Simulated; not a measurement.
# Charge state 0 of Bi_F in KF (Fm-3m), part 2 of 2

How does the lattice of KF (Fm-3m) respond to Bi_F at charge 0, and which states lie at the filling edge? The model is a cell of 54 host atoms with 1 F taken out and 1 Bi put in.

Plane-wave PAW DFT, PBEsol; relaxation and single points of a defect supercell.

So far: The starting structure; Relaxing the atoms, PBEsol.

## Step 3: Single point on the relaxed structure

Level of this step: plane-wave PAW DFT, PBEsol; single point of a neutral defect supercell on the structure relaxed with PBEsol; PAW set soft_1.

The relaxed structure is kept and the sampling changed to a 2×2×2 shifted mesh. This run also reports how far each state near the gap is spread.

The sampling is now a 2×2×2 shifted mesh.

The input, q0.point/input.yaml:

```yaml
crystal:
  checkpoint: "../q0.relax_smeared.run"
  host: checkpoint
basis:
  ecutwfc: 420
  xc_grid: 2
hamiltonian:
  xc: pbesol
  pseudopotentials: { kind: paw, paw: { folder: soft_1 }, xc_functional: pbe }
kpoints:
  mp_grid: { grid: [2, 2, 2], shift: [0.5, 0.5, 0.5] }
scf:
  occupations: { method: fermi_dirac, width: 0.01 }
  max_iter: 100
output:
  forces: true
  eigenvalues: true
  charged_corrections:
    epsilon: 2.02
    static_epsilon: 6.21
    defect_position: [0.5, 0.5, 0.5]
  eigenstates: { localisation: true }
  populations: true
  band_densities: [{ bands: [v1, v1] }, { bands: [c1, c1] }]
  write_density: true
  write_potential: true
  volumetric_format: npy
  elf: true
checkpoint:
  read: "../q0.relax_smeared.run"
  write: "../q0.point.run"
  compress: false
  write_wavefunctions: false
  write_every: 100000
```

Command:

```sh
dft run input.yaml --threads 4 --pin off --max-ram 7536MiB --backend cpu --events-out ev --progress --plain --runs-dir out
```

Numbers of over 12 decimals in the logs are rounded to 6 here.

The log of the run:

```text
[...]
crystal.checkpoint: the structure is that of <dir>, a `relax` run, at its step 5: its result, under pbesol at a charge of 0 e; 54 atoms read, 0 with a starting moment; crystal.structure_sha256 for this input is
[...]
Crystal: 54 atoms, lattice volume = 1009.949 Å³
Basis set: ecut = 420 eV, 19795 PW (Γ), exchange–correlation on 160×160×160 points (8 copies of the dense FFT grid, shifted against one another)
Bands: 274, of which v1, the nominal top of the filled ones, is band 220 counted from 1 (219 counted from 0)
Symmetry: 1 space group operations
[...]
k-points: 4 of 8 (time reversal used)
[...]
Stability of the state it starts from, as read at its close in the unpolarized treatment: not read negative (Ritz values of 1 − χ₀K, real part plus size of imaginary part, from 1.2 to 1.2, by its mixing steps under no symmetry)
[...]
iter 1 solved again at ethr=1.99e-5 eV; its pass at ethr=3.10e-3 eV (dr2=8.77e-2 eV) is discarded
[...]
SCF iter  38: F=-74052.765894 eV  HF=-74052.765894 eV  |F-HF|=5.36e-8  |Δ(HF+E_count)|=   1.43e-8  Δρ=2.45e-6  dr2=5.61e-8  ethr=2.27e-11  ⟨swp⟩=11.2  Hψ=7558  notcnv=0
SCF 1 converged in 38 iterations: F = -74052.765894 eV  dr2 = 5.61e-8
[...]
SCF converged after 38 iterations
Free energy (F): -74052.765894 eV
[...]
Internal energy: -74052.730835 eV  (E = F + TS)
E sigma→0 (E₀):  -74052.748364 eV
Entropy (-TS):   -0.035059 eV (-0.649 meV/atom)
Fermi energy:    5.370663 eV
[...]
--- Forces (eV/Å), atoms counted from 1 ---
  atom   1  K     -0.00013744    -0.00021988    -0.00016955
  atom   2  F     -0.00015265     0.00013497     0.00014958
  [... 25 atoms left out ...]
  atom  28  Bi     0.00046984     0.00155606     0.00023106
  atom  29  K     -0.00032056    -0.00015728    -0.00639659
  [... 2 atoms left out ...]
  atom  32  F     -0.00020585     0.00192681    -0.00234843
  atom  33  K     -0.00009862    -0.00639677    -0.00006404
  atom  34  F     -0.00456213     0.00282256    -0.00418779
  atom  35  K      0.00693471    -0.00008323     0.00046829
  [... 8 atoms left out ...]
  atom  44  F      0.00154467    -0.00030684    -0.00236523
  atom  45  K     -0.00581986    -0.00027609    -0.00103928
  [... 1 atom left out ...]
  atom  47  K      0.00030604     0.00658619    -0.00025167
  [... 3 atoms left out ...]
  atom  51  K      0.00023310    -0.00013618     0.00662665
  [... 3 atoms left out ...]
  max |Σ_I F_I| component: 2.55e-5 eV/Å
--- Band table (eV) ---
[...]
[... further k-points left out ...]
--- Löwdin populations: 54 sites ---
  site symbol       q [e]
     0      K      8.1438
     1      F      7.7726
  [... 25 atoms left out ...]
    27     Bi     15.6174
    28      K      8.1619
  [... 2 atoms left out ...]
    31      F      7.7698
    32      K      8.1618
    33      F      7.7701
    34      K      8.1619
  [... 8 atoms left out ...]
    43      F      7.7698
    44      K      8.1619
  [... 1 atom left out ...]
    46      K      8.1619
  [... 3 atoms left out ...]
    50      K      8.1619
  [... 3 atoms left out ...]
  spilling = 0.005243 (of n_electrons = 440.000000)
--- Band densities, each state counted as filled ---
  window                                       electrons  max residual (eV)  cut levels
  bands: [v1, v1]                               2.000000             2.0e-9           1
  bands: [c1, c1]                               2.000000             2.0e-9           1
```

The job ended after 2.1 min (4 threads of Intel Xeon Platinum 8488C (Sapphire Rapids), shared host; peak memory 4.9 GiB).

Under PBEsol at a 2×2×2 shifted mesh the largest force component on this structure is 0.01 eV/Å.

States next to the filling edge at the first k-point, on the run's own zero (eigenstates.tsv). The participation number counts the atoms that a state is spread over, of 54; bands count from 0.

| spin | band | energy (eV) | occupation | participation | largest share on | share |
| --- | --- | --- | --- | --- | --- | --- |
| both | 215 | 1.796 | 2.00 | 19.3 | F4 | 0.07 |
| both | 216 | 1.827 | 2.00 | 18.5 | F54 | 0.07 |
| both | 217 | 1.827 | 2.00 | 18.5 | F54 | 0.07 |
| both | 218 | 5.360 | 1.48 | 2.4 | Bi28 | 0.64 |
| both | 219 | 5.372 | 0.91 | 2.4 | Bi28 | 0.64 |
| both | 220 | 5.372 | 0.91 | 2.4 | Bi28 | 0.64 |
| both | 221 | 8.315 | 0.00 | 53.1 | F2 | 0.02 |
| both | 222 | 9.643 | 0.00 | 51.6 | F2 | 0.02 |
| both | 223 | 10.124 | 0.00 | 42.5 | Bi28 | 0.04 |
| both | 224 | 10.124 | 0.00 | 42.5 | Bi28 | 0.04 |
| both | 225 | 10.135 | 0.00 | 35.2 | Bi28 | 0.07 |

Löwdin populations of the atoms near the centre, and their excess over far atoms of the same element, which can also hold differences between inequivalent host sites (the log counts sites from 0):

| atom | distance from the centre (Å) | electrons | excess |
| --- | --- | --- | --- |
| Bi28 | 0.01 | 15.617 | - |
| K51 | 3.04 | 8.162 | 0.020 |
| K35 | 3.05 | 8.162 | 0.020 |
| K33 | 3.05 | 8.162 | 0.020 |
| K47 | 3.05 | 8.162 | 0.020 |
| K45 | 3.06 | 8.162 | 0.020 |
| K29 | 3.07 | 8.162 | 0.020 |
| F32 | 3.82 | 7.770 | -0.004 |

Electrostatic potential energy in the ac plane at fractional y = 0.500, through the centre, with atoms of F and Bi within 0.45 Å of it. With pseudopotentials it is smooth inside the atoms' cores, unlike the true potential.

Values in eV, 13 rows by 16 columns, each cell a mean:
```
  8   9   8   8   7   8   9   8   8   7   7   8   9   8   8   7
  8  -1 -25  -1   8   8   8 -21 -14   8   8   9  -8 -18   6   8
  8   7 -15 -13   9   8   9  -3 -22   4   8   8   3 -24  -6   9
  7   7   8   9  10   9   8   9   9   9   8   7   8   9   9   8
  8   8   8   8   9   8   5   4   7   8   8   8   8   8   8   7
  8   3  -6   7   9   7 -11 -31 -18   4   8   9   1  -5   8   8
  8   3 -31 -15   9   8  -4 -35 -39 -18   7   9  -1 -33 -10   9
  7   8   5   3   9   9   7  -4 -21 -13   5   8   9   5   4   9
  8   8   8   8   8   8   8   9   7   6   8   9   8   8   8   8
  8   8   5   8   7   8   9   7   9   9   8   9   8   7   8   7
  8   2 -32 -11   9   8   8 -24 -21   8   8   9  -6 -30  -1   8
  8   8  -3  -8   9   8   8   1 -15   5   8   7   7 -11  -5   9
  8   7   8   8   8   8   7   8   9   9   8   7   7   8   9   8
```
Columns run along a (11.3 Å; values clipped at the 3rd and 97th percentile), rows up along c (11.3 Å). Atoms in or near the plane, at fractional coordinates: F at (0.17, 0.17), F at (0.16, 0.50), F at (0.16, 0.84), F at (0.50, 0.16), Bi at (0.50, 0.50), F at (0.50, 0.84), F at (0.84, 0.16), F at (0.84, 0.50), F at (0.83, 0.83).

ELF in the ac plane at fractional y = 0.500, through the centre, with atoms of F and Bi within 0.45 Å of it. It is the smooth field of the valence electrons, not physical close to the nuclei.

Values, 13 rows by 16 columns, each cell a mean:
```
0.08 0.34 0.30 0.07 0.02 0.03 0.24 0.36 0.16 0.02 0.02 0.12 0.32 0.20 0.03 0.02
0.13 0.70 0.72 0.59 0.10 0.03 0.46 0.76 0.70 0.28 0.02 0.26 0.76 0.71 0.43 0.04
0.02 0.35 0.71 0.77 0.36 0.02 0.14 0.63 0.74 0.62 0.07 0.06 0.53 0.72 0.74 0.21
0.02 0.03 0.17 0.33 0.15 0.06 0.10 0.12 0.28 0.27 0.04 0.03 0.05 0.28 0.37 0.12
0.03 0.11 0.07 0.02 0.05 0.34 0.49 0.46 0.33 0.08 0.01 0.04 0.11 0.06 0.02 0.02
0.14 0.66 0.69 0.35 0.07 0.44 0.46 0.31 0.40 0.45 0.12 0.21 0.69 0.66 0.27 0.02
0.06 0.56 0.69 0.74 0.26 0.25 0.49 0.23 0.15 0.42 0.42 0.12 0.62 0.68 0.73 0.19
0.02 0.08 0.44 0.61 0.30 0.04 0.29 0.48 0.38 0.44 0.50 0.13 0.12 0.49 0.60 0.23
0.02 0.03 0.02 0.04 0.03 0.01 0.03 0.16 0.36 0.43 0.33 0.07 0.03 0.02 0.04 0.03
0.09 0.48 0.51 0.19 0.02 0.03 0.31 0.48 0.25 0.06 0.04 0.14 0.47 0.40 0.08 0.02
0.07 0.62 0.71 0.71 0.22 0.02 0.44 0.75 0.71 0.38 0.02 0.17 0.73 0.70 0.61 0.10
0.02 0.17 0.62 0.74 0.42 0.03 0.08 0.54 0.74 0.62 0.08 0.03 0.32 0.69 0.74 0.27
0.02 0.02 0.06 0.17 0.10 0.02 0.02 0.04 0.18 0.18 0.03 0.02 0.02 0.11 0.21 0.08
```
Columns run along a (11.3 Å), rows up along c (11.3 Å). Atoms in or near the plane, at fractional coordinates: F at (0.17, 0.17), F at (0.16, 0.50), F at (0.16, 0.84), F at (0.50, 0.16), Bi at (0.50, 0.50), F at (0.50, 0.84), F at (0.84, 0.16), F at (0.84, 0.50), F at (0.83, 0.83).

Valence density in the ac plane at fractional y = 0.500, through the centre, with atoms of F and Bi within 0.45 Å of it. It is the smooth field of the valence electrons, not physical close to the nuclei.

Ten steps, logarithmic in the rise over the least value, from '_' (0 e/Å³) to '@' (11 e/Å³), each cell a mean:
```
______..____________________..__________________________________
__..::----::..__________..::----::..__________..::--::..________
__..--**####==::________..--**####==..________::==**##++::..____
____::**@@@@%%++..________--**@@@@%%==..______..==##@@@@**--____
____..--**%%%%++::________..--##%%%%++::________::++%%@@##==..__
________::======::__________..::====--::__________..--++++--..__
____________......________________....________________......____
__________________________..____________________________________
______________________....::::::..______________________________
__..::----::__________..::==++==--::..________..::--::..________
__..--++##**==..______..--++######++--..______..==**##**--..____
____--**@@@@%%==..____..::++##%%@@%%++--..____..--##@@@@##--..__
____..==##@@%%++::______..--**%%%%%%**==::..____..==##@@##++::__
______..::==++==::________..--++****++==::..______..--++++--::__
__________........__________..::------::::..__________........__
________________________________..........______________________
________________________________________________________________
____..::--::..__________....::::..____________..::::::..________
__..::++##**==::________..--++**++--..________..--****++::..____
____::++%%@@%%++::______..--##@@@@##--..______..==##@@@@**--..__
____..--**%%%%**--..______..++%%@@%%++::________::++%%@@%%++::__
________::==++==::..________..--++**==::__________..==++++==::__
__________........______________..::::..______________..::::..__
________________________________________________________________
```
Columns run along a (11.3 Å), rows up along c (11.3 Å). Atoms in or near the plane, at fractional coordinates: F at (0.17, 0.17), F at (0.16, 0.50), F at (0.16, 0.84), F at (0.50, 0.16), Bi at (0.50, 0.50), F at (0.50, 0.84), F at (0.84, 0.16), F at (0.84, 0.50), F at (0.83, 0.83).

## Step 4: A variation

A result that moves with a numerical setting isn't converged in it, so settings are changed against the first run's last step.

The input, q0.try0/input.yaml:

```yaml
crystal:
  lattice:
    - [0.0, 7.9632402, 7.9632402]
    - [7.9632402, 0.0, 7.9632402]
    - [7.9632402, 7.9632402, 0.0]
  atoms:
    - { symbol: K, position: [-0.00059458, -0.00080292, 0.00065888] }
    - { symbol: F, position: [0.16541791, 0.16519602, 0.16677709] }
[... 13 atom lines left out ...]
    - { symbol: F, position: [0.15985825, 0.83876888, 0.50076064] }
[... 11 atom lines left out ...]
    - { symbol: Bi, position: [0.49935806, 0.49919987, 0.50055279] }
    - { symbol: K, position: [0.30768406, 0.30741765, 0.69258482] }
[... 2 atom lines left out ...]
    - { symbol: F, position: [0.49938867, 0.83880374, 0.1612174] }
    - { symbol: K, position: [0.30757894, 0.69106306, 0.30894052] }
    - { symbol: F, position: [0.49938777, 0.83900505, 0.50073532] }
    - { symbol: K, position: [0.30780199, 0.6908103, 0.69248863] }
[... 8 atom lines left out ...]
    - { symbol: F, position: [0.83903961, 0.49919419, 0.16120712] }
    - { symbol: K, position: [0.69136717, 0.30741954, 0.30889758] }
    - { symbol: F, position: [0.83924076, 0.49915693, 0.50071512] }
    - { symbol: K, position: [0.69112468, 0.30758086, 0.69237122] }
[... 3 atom lines left out ...]
    - { symbol: K, position: [0.69115417, 0.69091605, 0.30913576] }
[... 2 atom lines left out ...]
    - { symbol: F, position: [0.83341081, 0.83319791, 0.83472617] }
  host:
    repeats: [3, 3, 3]
    atoms:
      - { symbol: K, position: [0.0, 0.0, 0.0] }
      - { symbol: F, position: [0.5, 0.5, 0.5] }
basis:
  ecutwfc: "250 eV"
  xc_grid: 2
  ecutrho_ratio: 9
hamiltonian:
  xc: pbesol
  pseudopotentials: { kind: paw, paw: { folder: soft_1 }, xc_functional: pbe }
kpoints:
  mp_grid: { grid: [1, 1, 1], shift: [0.25, 0.25, 0.25] }
scf:
  occupations: { method: fermi_dirac, width: 0.01 }
  mixing: { preconditioner: local_kerker }
  max_iter: 100
output:
  forces: true
  eigenvalues: true
  charged_corrections:
    epsilon: 2.02
    static_epsilon: 6.21
    defect_position: [0.5, 0.5, 0.5]
```

The log of the run:

```text
[...]
Warning: basis.ecutwfc = 250 eV is below the records' recommended 420 eV, and the density's cutoff is lower with it unless basis.ecutrho_ratio is high enough to keep the records' density cutoff: compare with a run at a higher cutoff
[...]
Crystal: 54 atoms, lattice volume = 1009.949 Å³
Basis set: ecut = 250 eV, 9185 PW (Γ), exchange–correlation on 180×180×180 points (8 copies of the dense FFT grid, shifted against one another)
Bands: 274, of which v1, the nominal top of the filled ones, is band 220 counted from 1 (219 counted from 0)
Symmetry: 1 space group operations
[...]
k-points: 1
[...]
SCF iter   1: F=—  HF=-74126.288802 eV  |F-HF|=—  |Δ(HF+E_count)|=         —  Δρ=2.60e-1  dr2=6.06e2  ethr=3.10e-3  ⟨swp⟩=6.0  Hψ=1046  notcnv=0  defer=42
[...]
SCF iter   4: F=—  HF=-73998.332177 eV  |F-HF|=—  |Δ(HF+E_count)|=   2.44e-1  Δρ=1.51e-2  dr2=3.85e0  ethr=2.01e-3  ⟨swp⟩=3.0  Hψ=520  notcnv=0  defer=29
automatic band count: iteration 4 solves 255 bands in place of 274: the levels show a gap, and the empty bands left out lie too high to hold charge; the band table lists the bands solved (type scf.n_extra_bands for more)
SCF iter   5: F=—  HF=-73997.748932 eV  |F-HF|=—  |Δ(HF+E_count)|=   5.83e-1  Δρ=1.27e-2  dr2=2.79e0  ethr=8.74e-4  ⟨swp⟩=6.0  Hψ=763  notcnv=0  defer=3
[...]
SCF iter  25: F=-73997.205987 eV  HF=-73997.205987 eV  |F-HF|=3.13e-8  |Δ(HF+E_count)|=   7.45e-9  Δρ=1.67e-6  dr2=5.13e-8  ethr=2.27e-11  ⟨swp⟩=11.0  Hψ=1167  notcnv=0
SCF 1 converged in 25 iterations: F = -73997.205987 eV  dr2 = 5.13e-8
[...]
SCF converged after 25 iterations
Free energy (F): -73997.205987 eV
[...]
Internal energy: -73997.167806 eV  (E = F + TS)
E sigma→0 (E₀):  -73997.186897 eV
Entropy (-TS):   -0.038181 eV (-0.707 meV/atom)
Fermi energy:    5.393966 eV
[...]
--- Forces (eV/Å), atoms counted from 1 ---
  atom   1  K     -0.00010874    -0.00016978    -0.00015888
  atom   2  F      0.00569043     0.00608733     0.00598334
  [... 25 atoms left out ...]
  atom  28  Bi     0.00060642     0.00179172     0.00032855
  atom  29  K      0.00068644     0.00079242     0.01312571
  [... 2 atoms left out ...]
  atom  32  F     -0.00017121     0.02149749    -0.02167580
  atom  33  K      0.00104561     0.01313410     0.00126107
  atom  34  F     -0.02346588    -0.00534688    -0.02327985
  atom  35  K     -0.01274929    -0.00188560    -0.00074695
  [... 8 atoms left out ...]
  atom  44  F      0.02108764    -0.00022520    -0.02160936
  atom  45  K      0.01375260     0.00061076    -0.00018931
  [... 1 atom left out ...]
  atom  47  K     -0.00138413    -0.01312672    -0.00193819
  [... 3 atoms left out ...]
  atom  51  K     -0.00137201    -0.00192120    -0.01302828
  [... 3 atoms left out ...]
  max |Σ_I F_I| component: 4.80e-7 eV/Å
--- Band table (eV) ---
[...]
```

Wall time 17 s (4 threads); peak memory 1.5 GiB.

The run converged with other settings, drawn as a test and not checked for convergence; the results below rest on the first set.

What was changed: scf.mixing.preconditioner = "local_kerker", basis.ecutwfc = "250 eV" (was 420) and basis.ecutrho_ratio = 9.

From the caveats of place-levels on the PBEsol run of this state at a 2×2×2 shifted mesh, each cut to its opening words:

- charge 0: its alignment with the host at atomic sites is doubtful: the cell is too small to show whether the defect's potential has decayed: take a larger one

## Step 5: Summary of results

| Property | Result |
| --- | --- |
| charge | 0 |
| total moment | none, the run has no spin polarisation |
| energy over the lowest state of this charge, uncorrected | 0.51 eV |
| energy gained in the first finished relaxation of this state as set up | 3.76 eV, from the randomly displaced start |
| largest displacement from the ideal sites | 0.40 Å |
| neighbours of Bi28 | K 3.05, K 3.05, K 3.05, K 3.05, K 3.05, K 3.05 Å |
| move of Bi28 off its site | 0.00 Å |
| states at the filling edge | filled in part |

What this shows: At charge 0 the cell relaxes by 3.76 eV from its start (a figure that depends in part on that start) in its first finished relaxation; after the last one (PBEsol) atoms stand up to 0.40 Å from the ideal sites. place-levels (PBEsol) holds charge 0 at 2 μB (lowest) and 0 μB (0.51 eV over the lowest), and puts (0/−1) at 4.70 eV above the valence top, with a gap of 6.15 eV. Another run of this charge, with another spin or start, lies 0.51 eV lower under PBEsol at a 2×2×2 shifted mesh, so this is not the ground state. The energy fell by 3.758 eV from the randomly displaced start; against the sites as typed, K33 ends farthest off, by 0.40 Å, once the mean shift is taken out. Under PBEsol at a 2×2×2 shifted mesh, some levels at the filling edge are filled in part, under a smearing of 0.01 eV. Fixed occupations did not converge here, and a width of 0.01 eV did. What this leaves open: PBEsol makes the gap too small and tends to spread out bound carriers; spin–orbit coupling, which can matter with heavy atoms, is left out.

[Logs are printed without paths, hosts, clocks, repeated set-up lines and the standing remarks that a program may print on its own settings, such as how far it seeks lower states.]

[Hosts, paths, dates, database ids (printed as entryN), source tags and the programs' standing remarks are cut or masked in the printed files.]

[A defect's name tells the site on which it was built; relaxed atoms can leave that site.]

[For some hosts the program warned that the k-mesh of the response run may be too coarse for force constants and the static dielectric constant; such warnings are not shown here.]
